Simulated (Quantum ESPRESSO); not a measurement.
# MgO (Periclase): electronic free energy of the static lattice less the lowest against volume, fitted and tested on a withheld row

The database entry behind the starting cell differs from later determinations by our own check (about 0.1 % long), so it need not match the best structure at ambient conditions.

System: MgO (Periclase), 1 Mg and 1 O in the cell, space group Fm-3m. From the study “MgO (Periclase): phonon deformation potentials, worked out”.

Method: DFT PBEsol, scalar-relativistic, plane waves, PseudoDojo norm-conserving pseudopotentials (Quantum ESPRESSO 7.5). Settings shared by all rows: cutoff 92 Ry, 12×12×12 k-mesh, fixed occupations, SCF threshold 1.00e-12 Ry.

Each row is one run; the cell is scaled evenly and the fractional positions agree within 0.0002.

The table, with one value held back (times on 4 MPI ranks of Intel Xeon Platinum 8259CL at 2.50GHz (Skylake/Cascade Lake), shared host):

```csv
volume (Å³/atom),electronic free energy of the static lattice less the lowest (meV/atom),time
8.7931,18.39,8.2 s
9.0738,4.36,8.3 s
9.3544,0.00,8.8 s
9.635,?,8.4 s
9.9157,14.96,7.3 s
```

**Question.** Fit the rows given and predict the electronic free energy of the static lattice less the lowest at volume = 9.635 Å³/atom.

**Law.** Energy against volume follows the Birch–Murnaghan form, which is a polynomial in the Eulerian strain: second order (which fixes B′ at 4), a parabola in t = (V/9.3544)^(−2/3) − 1. In symbols, E = c0 + c1 t + c2 t², with electronic free energy of the static lattice less the lowest in meV/atom.

**Fit.** Least squares on 4 rows gives c0 = -0.0068724, c1 = 1.2111 and c2 = 10341.3.

```csv
volume (Å³/atom),t,computed,fit,computed − fit
8.7931,0.042116,18.39,18.387,0.003
9.0738,0.020511,4.36,4.369,-0.009
9.3544,0,0.00,-0.007,0.007
9.9157,-0.038103,14.96,14.961,-0.001
```

The slope vanishes at t = -5.86e-5, so the minimum lies at V = 9.3544 × (1 + t)^(−3/2) = 9.355 Å³/atom. There B = V d²E/dV² = (4/9)(1 + t)² (d²E/dt²) / V = 157 GPa.

**Prediction.** At volume = 9.635 Å³/atom, t = -0.019511, so the law predicts 3.906 meV/atom. The computed value is 3.92 meV/atom, 0.014 above the prediction. The row lies between fitted rows, so this is an interpolation.

[Host names and launcher messages were left out of these logs when they were recorded.]

[Logs are printed without paths, hosts, clocks, repeated set-up lines and the standing remarks that a program may print on its own settings, such as how far it seeks lower states.]

[Hosts, paths, dates, database ids (printed as entryN), source tags and the programs' standing remarks are cut or masked in the printed files.]
